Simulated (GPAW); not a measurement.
# Magnetic state of CrSBr monolayer from several starts

Does CrSBr monolayer prefer parallel or opposed moments, or none?

Main program and level: GPAW 26.7.0; revPBE; plane waves with GPAW's PAW setups, scalar-relativistic.

**What experiment says.**

For CrSBr, orthorhombic layered van der Waals (vapor-solid grown single crystal, low temperature, field-polarised), “A three-stage magnetic phase transition revealed in ultrahigh-quality van der Waals magnet CrSBr” (2022, arxiv:2203.09582) gives, by magnetization: moment (saturation moment per Cr, field along c) 2.75 μB [field-polarised saturation moment at low temperature, not the zero-field ordered local …].

## (1) The starting structure

The cell holds 6 atoms: 2 Cr, 2 S and 2 Br. Its edges and angles: a = 3.540 Å, b = 4.755 Å, c = 20.608 Å, α = 90.0°, β = 90.0°, γ = 90.0°. It derives from CrSBr. one layer cut from the bulk crystal, unrelaxed, 15 A of vacuum. Vacuum lies along c.

## (2) Run 1 (ferro ++)

The parallel start comes first: it fits the smallest cell, keeps the most symmetry and shows whether parallel moments form.

Contents of order1.py:

```python
import json
import numpy as np
from ase import Atoms
from ase.parallel import paropen, parprint
from gpaw import GPAW

atoms = Atoms(['Cr', 'S', 'S', 'Br', 'Cr', 'Br'],
    cell=[[3.540456, 0.0, 0.0],
         [0.0, 4.755472, 0.0],
         [0.0, 0.0, 20.607928]],
    scaled_positions=[[0.5, 0.0, 0.45061],
         [0.5, 0.5, 0.471284],
         [0.0, 0.0, 0.528716],
         [0.0, 0.0, 0.363938],
         [0.0, 0.5, 0.54939],
         [0.5, 0.5, 0.636062]],
    pbc=True,
    magmoms=[3.0, 0.0, 0.0, 0.0, 3.0, 0.0])
atoms.calc = GPAW(mode={'name': 'pw', 'ecut': 550},
    xc='revPBE',
    kpts={'size': (6, 6, 1), 'gamma': True},
    occupations={'name': 'fermi-dirac', 'width': 0.05},
    convergence={'density': 1e-05, 'energy': 1e-05},
    maxiter=200,
    symmetry={'tolerance': 1e-4},
    txt='order1.txt')
e = atoms.get_potential_energy(force_consistent=True)
res = {'free_energy': e, 'energy_sigma0': atoms.get_potential_energy(), 'fermi_energy': atoms.calc.get_fermi_level()}
res['moments'] = atoms.get_magnetic_moments().tolist()
res['total'] = atoms.get_magnetic_moment()
parprint('site moments (muB):', np.round(res['moments'], 3))
parprint(f"total moment: {res['total']:.3f} muB")
parprint(f'free energy: {e:.6f} eV')
atoms.calc.write('order1.gpw')
with paropen('results.json', 'w') as f:
    json.dump(res, f)
```

Run with:

```
$ OMP_NUM_THREADS=1 mpirun -n 2 gpaw python order1.py > order1.log
```

Numbers of over 12 decimals in the logs are rounded to 6 here.

What it wrote:

```text
site moments (muB): [ 2.807e+00 -1.110e-01 -1.110e-01 -1.000e-03  2.807e+00 -1.000e-03]
total moment: 6.000 muB
free energy: -33.263289 eV

--- order1.txt ---
Input parameters:
  mode=PW(ecut=550),
  convergence={'density': 1e-05, 'energy': 1e-05},
  kpts=MonkhorstPack(size=(6, 6, 1), gamma=True),
  maxiter=200,
  occupations=Occupations(name='fermi-dirac', width=0.05),
  symmetry=Symmetry(tolerance=0.0001),
  xc=XC(name='revPBE')

Diagonalizing LCAO Hamiltonian
Converting LCAO to pw mode
    .--------.
   /|        |
  / |        |
 *  |        |
 |  |        |
 |  |        |
 |  |        |
 |  |        |
 |  |        |
 |  |        |
 |  |        |
 |  |  Br    |
 |  |        |
 | Cr        |
 |  |        |
 S  |  S     |
 |  |        |
 |  |Cr      |
 |  |        |
 Br |        |
 |  |        |
 |  |        |
 |  |        |
 |  |        |
 |  |        |
 |  .--------.
 | /        /
 |/        /
 *--------*

Atoms  # Å, Bohr magnetons
|   | symbol |        x |        y |         z |    initial magnetic moments |
|---|--------|----------|----------|-----------|-----------------------------|
| 0 |     Cr | 1.770228 | 0.000000 |  9.286138 | ( 0.0000,  0.0000,  3.0000) |
| 1 |      S | 1.770228 | 2.377736 |  9.712187 | ( 0.0000,  0.0000,  0.0000) |
| 2 |      S | 0.000000 | 0.000000 | 10.895741 | ( 0.0000,  0.0000,  0.0000) |
| 3 |     Br | 0.000000 | 0.000000 |  7.500008 | ( 0.0000,  0.0000,  0.0000) |
| 4 |     Cr | 0.000000 | 2.377736 | 11.321790 | ( 0.0000,  0.0000,  3.0000) |
| 5 |     Br | 1.770228 | 2.377736 | 13.107920 | ( 0.0000,  0.0000,  0.0000) |

Unit cell  # Å
| periodic |        x |        y |         z |   lengths |    angles |
|----------|----------|----------|-----------|-----------|-----------|
|      yes | 3.540456 | 0.000000 |  0.000000 |  3.540456 | 90.000000 |
|      yes | 0.000000 | 4.755472 |  0.000000 |  4.755472 | 90.000000 |
|      yes | 0.000000 | 0.000000 | 20.607928 | 20.607928 | 90.000000 |

Number of symmetries: 4

BZ-sampling:
  Number of BZ points: 36
  Number of IBZ points: 16

  Monkhorst-Pack size: [6, 6, 1]
  Monkhorst-Pack shift: [0.083333, 0.083333, 0.0]

K-points  # in reciprocal-cell coordinates
|     |                                coordinates |     weight |
|-----|--------------------------------------------|------------|
|   0 | (  0.00000000,   0.00000000,   0.00000000) | 0.02777778 |
|   1 | (  0.00000000,   0.16666667,   0.00000000) | 0.05555556 |
|   2 | (  0.00000000,   0.33333333,   0.00000000) | 0.05555556 |
|   3 | (  0.00000000,   0.50000000,   0.00000000) | 0.02777778 |
|   4 | (  0.16666667,   0.00000000,   0.00000000) | 0.05555556 |
|   5 | (  0.16666667,   0.16666667,   0.00000000) | 0.11111111 |
|   6 | (  0.16666667,   0.33333333,   0.00000000) | 0.11111111 |
|   7 | (  0.16666667,   0.50000000,   0.00000000) | 0.05555556 |
|   8 | (  0.33333333,   0.00000000,   0.00000000) | 0.05555556 |
|   9 | (  0.33333333,   0.16666667,   0.00000000) | 0.11111111 |
| ... |                                            |            |
|  15 | (  0.50000000,   0.50000000,   0.00000000) | 0.02777778 |

Plane wave coefficients: 10198
Cutoff: 550.0 eV

Spin-components: 2 (collinear spins)
Bands:           31
Projectors:      32
Spin-degeneracy: 1
Datatype:        complex128

Parallelization:
  kpt:    2
  domain: 1
  band:   1

Density:
  Valence electrons: 38.0
  Components: 2
  Grid points: [ 20  27 112]
  Charge: 0.0  # |e|

Potential:
  Grid points: [ 20  27 112]

species:
  Cr:
    name:    Chromium
    Z:       24.0
    valence: 6
    core:    18
    charge:  0.0  # [|e|]
    compensation charges:
      type: gauss
      rc: 0.35  # [Å]
      lmax: 2
    cutoffs:
      filter: 2.14  # [Å]
      core: 3.04  # [Å]
    projectors
    | kind |    occ | energy [eV] | rcut [Å] |
    |------|--------|-------------|----------|
    |   4s |  1.000 |      -3.933 |    1.164 |
    |   4p |  0.000 |      -0.966 |    1.217 |
    |   3d |  5.000 |      -2.850 |    1.111 |
    |    s |        |      23.278 |    1.164 |
    |    p |        |      26.245 |    1.217 |
    |    d |        |      24.362 |    1.111 |

    Using partial waves for Cr as LCAO basis

  S:
    name:    Sulfur
    Z:       16.0
    valence: 6
    core:    10
    charge:  0.0  # [|e|]
    compensation charges:
      type: gauss
      rc: 0.24  # [Å]
      lmax: 2
    cutoffs:
      filter: 1.77  # [Å]
      core: 1.66  # [Å]
    projectors
    | kind |    occ | energy [eV] | rcut [Å] |
    |------|--------|-------------|----------|
    |   3s |  2.000 |     -17.230 |    0.974 |
    |   3p |  4.000 |      -6.978 |    0.979 |
    |    s |        |       9.981 |    0.974 |
    |    p |        |      20.234 |    0.979 |
    |    d |        |       0.000 |    0.900 |

    Using partial waves for S as LCAO basis

  Br:
    name:    Bromine
    Z:       35.0
    valence: 7
    core:    28
    charge:  0.0  # [|e|]
    compensation charges:
      type: gauss
      rc: 0.35  # [Å]
      lmax: 2
    cutoffs:
      filter: 1.98  # [Å]
      core: 2.38  # [Å]
    projectors
    | kind |    occ | energy [eV] | rcut [Å] |
    |------|--------|-------------|----------|
    |   4s |  2.000 |     -20.063 |    1.111 |
    |   4p |  5.000 |      -7.821 |    1.111 |
    |    s |        |       7.148 |    1.111 |
    |    p |        |      19.391 |    1.111 |
    |    d |        |       0.000 |    1.111 |

    Using partial waves for Br as LCAO basis

Reference energy: -220706.707424  # eV

eigensolver:
  PPCG
  Converge bands: occupied
  niter=2

density mixing:
  MSR1-Mixer
  Pratt-step length: 0.05
  Maximum mixing coefficient: 0.75
  Old densities: 10
  SVD Regularization: 0.005
  Good broyden scale: 1.0
  Trust region scale: 1.0
  Backstep threshold: 4.0
  History deletion threshold: 6.0
  Fourier metric: weight=20.0, sigma=0.015

occupation numbers:
  Fermi-Dirac:
    width: 0.0500  # eV

poisson solver:
  ecut: 4400.0  # eV

xc functional:
  name: revPBE with 2 nearest neighbor stencil

convergence criteria:
- Maximum integral of absolute [dens]ity change: 1e-05 electrons / valence electron
- Maximum [total energy] change in last 3 cyles: 1e-05 eV / valence electron
- Maximum integral of absolute [eigenst]ate change: 4e-08 eV^2 / valence electron
maximum number of iterations: 200

SCF iterations
|iter     |      energy | eigst |  dens |  magmom |
|---------|-------------|-------|-------|---------|
|iter:   1|       0s |  -33.202457 | +0.05 |       |  +5.9638|
|iter:   2|       8s |  -32.723947 | -1.45 | -0.79 |  +5.9656|
|iter:   3|      16s |  -32.783911 | -2.10 | -0.88 |  +5.9749|
|iter:   4|      24s |  -33.128100 | -2.25 | -1.03 |  +5.9892|
|iter:   5|      32s |  -33.256349 | -2.61 | -1.36 |  +5.9991|
|iter:   6|      40s |  -33.263901 | -3.13 | -2.02 |  +6.0003|
|iter:   7|      49s |  -33.262991 | -3.73 | -2.30 |  +6.0004|
|iter:   8|      57s |  -33.263542 | -4.26 | -2.68 |  +6.0003|
|iter:   9|      65s |  -33.263090 | -4.56 | -2.69 |  +6.0002|
|iter:  10|      73s |  -33.263113 | -5.61 | -3.22 |  +6.0000|
|iter:  11|      82s |  -33.263115c| -6.04 | -3.59 |  +6.0000|
|iter:  12|      90s |  -33.263115c| -6.56 | -3.77 |  +6.0000|
|iter:  13|      98s |  -33.263116c| -7.39 | -4.22 |  +6.0000|
|iter:  14|     103s |  -33.263116c| -7.64c| -4.55 |  +6.0000|
|iter:  15|     107s |  -33.263115c| -7.94c| -4.89 |  +6.0000|
|iter:  16|     111s |  -33.263115c| -8.32c| -5.33c|  +6.0000|

Converged in 16 steps
Energy contributions relative to reference atoms: (reference = -220706.707424)

Energy contributions:
  Kinetic:           3.371652
  Coulomb:         -12.868673
  Zero:              0.422878
  External:          0.000000
  Xc:              -24.188799
  Entropy:          -0.000348
  Spinorbit:         0.000000
  ----------------------------
  Free energy:     -33.263289
  Extrapolated:    -33.263115

dipole moment: (-34.034442, -45.714401, 0.000196)  # |e|*Ang

Total magnetic moment: (0.000000, 0.000000, 6.000000)

Local magnetic moments
|        x |        y |         z |
|----------|----------|-----------|
| 0.000000 | 0.000000 |  2.806787 |  # Cr   0
| 0.000000 | 0.000000 | -0.111458 |  # S    1
| 0.000000 | 0.000000 | -0.111457 |  # S    2
| 0.000000 | 0.000000 | -0.000840 |  # Br   3
| 0.000000 | 0.000000 |  2.806785 |  # Cr   4
| 0.000000 | 0.000000 | -0.000841 |  # Br   5

Fermi level: -1.873
Eigenvalues  # (at kpt = [0.000, 0.000, 0.000])
| band index |      eig [eV] | occ [0-1] |      eig [eV] | occ [0-1] |
|------------|---------------|-----------|---------------|-----------|
|          0 |       -16.818 |     1.000 |       -16.794 |     1.000 |
|        ... |               |           |               |           |
|         11 |        -4.526 |     1.000 |        -4.154 |     1.000 |
|         12 |        -4.031 |     1.000 |        -3.925 |     1.000 |
|         13 |        -3.793 |     1.000 |        -3.506 |     1.000 |
|         14 |        -3.661 |     1.000 |        -2.734 |     1.000 |
|         15 |        -3.364 |     1.000 |        -2.648 |     1.000 |
|         16 |        -3.160 |     1.000 |        -0.649 |     0.000 |
|         17 |        -3.129 |     1.000 |        -0.621 |     0.000 |
|         18 |        -3.002 |     1.000 |        -0.591 |     0.000 |
|         19 |        -2.684 |     1.000 |         0.187 |     0.000 |
|         20 |        -2.330 |     1.000 |         0.214 |     0.000 |
|         21 |        -2.082 |     0.985 |         0.215 |     0.000 |
|         22 |        -1.589 |     0.003 |         0.320 |     0.000 |
|         23 |        -1.415 |     0.000 |         0.455 |     0.000 |
|         24 |        -0.113 |     0.000 |         1.036 |     0.000 |
|         25 |        -0.056 |     0.000 |         1.067 |     0.000 |
|         26 |         2.802 |     0.000 |         2.952 |     0.000 |
|        ... |               |           |               |           |
|         30 |         4.731 |     0.000 |         5.026 |     0.000 |

Gap: 0.493 eV
Transition (v -> c):
  (s=0, k=0, n=21, [0.00, 0.00, 0.00]) -> (s=0, k=12, n=22, [0.50, 0.00, 0.00])
Direct/indirect transitions are different
Direct gap: 0.493 eV
Transition at: (s=0, k=0, n=21, [0.00, 0.00, 0.00])
```

It took 2.1 min on 2 MPI ranks of Intel Xeon Platinum 8559C (Emerald Rapids), shared host; peak memory 0.89 GiB.

Spin moment in the augmentation sphere by atom:

```tsv
atom	spin moment in the augmentation sphere (μB)
Cr1	2.81
S2	-0.11
S3	-0.11
Br4	0.00
Cr5	2.81
Br6	0.00
```

Numbers from this step:

| Item | Value |
| --- | --- |
| magnetization | 6 μB |
| final state | ferromagnetic |

After 16 cycles the largest moment stands at 2.81 μB.

## (3) Run 2 (antiferro +-)

An opposed order shows whether the pairs that it reverses prefer unlike signs.

order2.py is the script of step 2 with these lines changed:

```diff
@@ -17,3 +17,3 @@
     pbc=True,
-    magmoms=[3.0, 0.0, 0.0, 0.0, 3.0, 0.0])
+    magmoms=[3.0, 0.0, 0.0, 0.0, -3.0, 0.0])
 atoms.calc = GPAW(mode={'name': 'pw', 'ecut': 550},
@@ -25,3 +25,3 @@
     symmetry={'tolerance': 1e-4},
-    txt='order1.txt')
+    txt='order2.txt')
 e = atoms.get_potential_energy(force_consistent=True)
@@ -33,3 +33,3 @@
 parprint(f'free energy: {e:.6f} eV')
-atoms.calc.write('order1.gpw')
+atoms.calc.write('order2.gpw')
 with paropen('results.json', 'w') as f:
```

Run with:

```
$ OMP_NUM_THREADS=1 mpirun -n 2 gpaw python order2.py > order2.log
```

What it wrote:

```text
site moments (muB): [ 2.727  0.019 -0.019 -0.008 -2.727  0.008]
total moment: 0.000 muB
free energy: -33.148685 eV

--- order2.txt ---
Input parameters:
  mode=PW(ecut=550),
  convergence={'density': 1e-05, 'energy': 1e-05},
  kpts=MonkhorstPack(size=(6, 6, 1), gamma=True),
  maxiter=200,
  occupations=Occupations(name='fermi-dirac', width=0.05),
  symmetry=Symmetry(tolerance=0.0001),
  xc=XC(name='revPBE')

Diagonalizing LCAO Hamiltonian
Converting LCAO to pw mode
    .--------.
   /|        |
  / |        |
 *  |        |
 |  |        |
 |  |        |
 |  |        |
 |  |        |
 |  |        |
 |  |        |
 |  |        |
 |  |  Br    |
 |  |        |
 | Cr        |
 |  |        |
 S  |  S     |
 |  |        |
 |  |Cr      |
 |  |        |
 Br |        |
 |  |        |
 |  |        |
 |  |        |
 |  |        |
 |  |        |
 |  .--------.
 | /        /
 |/        /
 *--------*

Atoms  # Å, Bohr magnetons
|   | symbol |        x |        y |         z |    initial magnetic moments |
|---|--------|----------|----------|-----------|-----------------------------|
| 0 |     Cr | 1.770228 | 0.000000 |  9.286138 | ( 0.0000,  0.0000,  3.0000) |
| 1 |      S | 1.770228 | 2.377736 |  9.712187 | ( 0.0000,  0.0000,  0.0000) |
| 2 |      S | 0.000000 | 0.000000 | 10.895741 | ( 0.0000,  0.0000,  0.0000) |
| 3 |     Br | 0.000000 | 0.000000 |  7.500008 | ( 0.0000,  0.0000,  0.0000) |
| 4 |     Cr | 0.000000 | 2.377736 | 11.321790 | ( 0.0000,  0.0000, -3.0000) |
| 5 |     Br | 1.770228 | 2.377736 | 13.107920 | ( 0.0000,  0.0000,  0.0000) |

Unit cell  # Å
| periodic |        x |        y |         z |   lengths |    angles |
|----------|----------|----------|-----------|-----------|-----------|
|      yes | 3.540456 | 0.000000 |  0.000000 |  3.540456 | 90.000000 |
|      yes | 0.000000 | 4.755472 |  0.000000 |  4.755472 | 90.000000 |
|      yes | 0.000000 | 0.000000 | 20.607928 | 20.607928 | 90.000000 |

Number of symmetries: 4

BZ-sampling:
  Number of BZ points: 36
  Number of IBZ points: 16

  Monkhorst-Pack size: [6, 6, 1]
  Monkhorst-Pack shift: [0.083333, 0.083333, 0.0]

Plane wave coefficients: 10198
Cutoff: 550.0 eV

Spin-components: 2 (collinear spins)
Bands:           27
Projectors:      32
Spin-degeneracy: 1
Datatype:        complex128

Parallelization:
  kpt:    2
  domain: 1
  band:   1

Density:
  Valence electrons: 38.0
  Components: 2
  Grid points: [ 20  27 112]
  Charge: 0.0  # |e|

Potential:
  Grid points: [ 20  27 112]

[... setups left out ...]
Reference energy: -220706.707424  # eV

eigensolver:
  PPCG
  Converge bands: occupied
  niter=2

density mixing:
  MSR1-Mixer
  Pratt-step length: 0.05
  Maximum mixing coefficient: 0.75
  Old densities: 10
  SVD Regularization: 0.005
  Good broyden scale: 1.0
  Trust region scale: 1.0
  Backstep threshold: 4.0
  History deletion threshold: 6.0
  Fourier metric: weight=20.0, sigma=0.015

occupation numbers:
  Fermi-Dirac:
    width: 0.0500  # eV

poisson solver:
  ecut: 4400.0  # eV

xc functional:
  name: revPBE with 2 nearest neighbor stencil

convergence criteria:
- Maximum integral of absolute [dens]ity change: 1e-05 electrons / valence electron
- Maximum [total energy] change in last 3 cyles: 1e-05 eV / valence electron
- Maximum integral of absolute [eigenst]ate change: 4e-08 eV^2 / valence electron
maximum number of iterations: 200

SCF iterations
|iter     |      energy | eigst |  dens |  magmom |
|---------|-------------|-------|-------|---------|
|iter:   1|       0s |  -33.119640 | +0.07 |       |  -0.0000|
|iter:   2|       6s |  -32.632847 | -1.41 | -0.80 |  +0.0000|
|iter:   3|      13s |  -32.673138 | -1.95 | -0.90 |  -0.0000|
|iter:   4|      20s |  -33.012846 | -2.17 | -1.06 |  -0.0000|
|iter:   5|      28s |  -33.141359 | -2.56 | -1.39 |  -0.0000|
|iter:   6|      35s |  -33.148960 | -3.14 | -2.04 |  +0.0000|
|iter:   7|      42s |  -33.148687 | -3.64 | -2.39 |  -0.0000|
|iter:   8|      49s |  -33.148695c| -4.21 | -2.65 |  +0.0000|
|iter:   9|      56s |  -33.148597c| -4.67 | -2.79 |  +0.0000|
|iter:  10|      63s |  -33.148608c| -5.58 | -3.32 |  +0.0000|
|iter:  11|      70s |  -33.148609c| -6.18 | -3.76 |  +0.0000|
|iter:  12|      78s |  -33.148609c| -6.65 | -3.92 |  +0.0000|
|iter:  13|      85s |  -33.148609c| -7.39 | -4.37 |  +0.0000|
|iter:  14|      88s |  -33.148609c| -7.59c| -4.80 |  +0.0000|
|iter:  15|      92s |  -33.148609c| -7.98c| -5.09c|  +0.0000|

Converged in 15 steps
Energy contributions relative to reference atoms: (reference = -220706.707424)

Energy contributions:
  Kinetic:           3.033868
  Coulomb:         -12.568071
  Zero:              0.423556
  External:          0.000000
  Xc:              -24.037886
  Entropy:          -0.000153
  Spinorbit:         0.000000
  ----------------------------
  Free energy:     -33.148685
  Extrapolated:    -33.148609

dipole moment: (-34.035022, -45.715185, 0.000196)  # |e|*Ang

Total magnetic moment: (0.000000, 0.000000, 0.000000)

Local magnetic moments
|        x |        y |         z |
|----------|----------|-----------|
| 0.000000 | 0.000000 |  2.726721 |  # Cr   0
| 0.000000 | 0.000000 |  0.019291 |  # S    1
| 0.000000 | 0.000000 | -0.019291 |  # S    2
| 0.000000 | 0.000000 | -0.007907 |  # Br   3
| 0.000000 | 0.000000 | -2.726722 |  # Cr   4
| 0.000000 | 0.000000 |  0.007908 |  # Br   5

Fermi level: -1.896
Eigenvalues  # (at kpt = [0.000, 0.000, 0.000])
| band index |      eig [eV] | occ [0-1] |      eig [eV] | occ [0-1] |
|------------|---------------|-----------|---------------|-----------|
|          0 |       -16.808 |     1.000 |       -16.808 |     1.000 |
|        ... |               |           |               |           |
|         11 |        -4.322 |     1.000 |        -4.322 |     1.000 |
|         12 |        -3.965 |     1.000 |        -3.965 |     1.000 |
|         13 |        -3.694 |     1.000 |        -3.694 |     1.000 |
|         14 |        -3.402 |     1.000 |        -3.402 |     1.000 |
|         15 |        -3.027 |     1.000 |        -3.027 |     1.000 |
|         16 |        -2.814 |     1.000 |        -2.814 |     1.000 |
|         17 |        -2.630 |     1.000 |        -2.630 |     1.000 |
|         18 |        -2.212 |     0.998 |        -2.212 |     0.998 |
|         19 |        -1.577 |     0.002 |        -1.577 |     0.002 |
|         20 |        -0.458 |     0.000 |        -0.458 |     0.000 |
|         21 |        -0.172 |     0.000 |        -0.172 |     0.000 |
|         22 |        -0.028 |     0.000 |        -0.028 |     0.000 |
|         23 |         0.104 |     0.000 |         0.104 |     0.000 |
|         24 |         0.392 |     0.000 |         0.392 |     0.000 |
|         25 |         1.012 |     0.000 |         1.012 |     0.000 |
|         26 |         2.868 |     0.000 |         2.868 |     0.000 |

Gap: 0.635 eV
Transition (v -> c):
  (s=1, k=0, n=18, [0.00, 0.00, 0.00]) -> (s=0, k=0, n=19, [0.00, 0.00, 0.00])
No difference between direct/indirect transitions
```

Run time: 1.8 min. Hardware: 2 MPI ranks; peak memory 0.86 GiB.

Spin moment in the augmentation sphere by atom:

```tsv
atom	spin moment in the augmentation sphere (μB)
Cr1	2.73
S2	0.02
S3	-0.02
Br4	-0.01
Cr5	-2.73
Br6	0.01
```

This step gave:

```yaml
magnetization: 0 μB
final_state: antiferromagnetic
```

It lies 57.3 meV a seeded atom over the first start, and its largest moment is 2.73 μB against 2.81 μB.

[end of part 1 of 2]

[Logs and program files are shortened in this print: banners, set-up blocks, solver, clock and traceback lines can be left out without a mark of their own.]

[Logs are printed without paths, hosts, clocks, repeated set-up lines and the standing remarks that a program may print on its own settings, such as how far it seeks lower states.]

[Hosts, paths, dates, database ids (printed as entryN), source tags and the programs' standing remarks are cut or masked in the printed files.]

[Where a cell is said to come from a database of computed structures, the database is the Materials Project.]
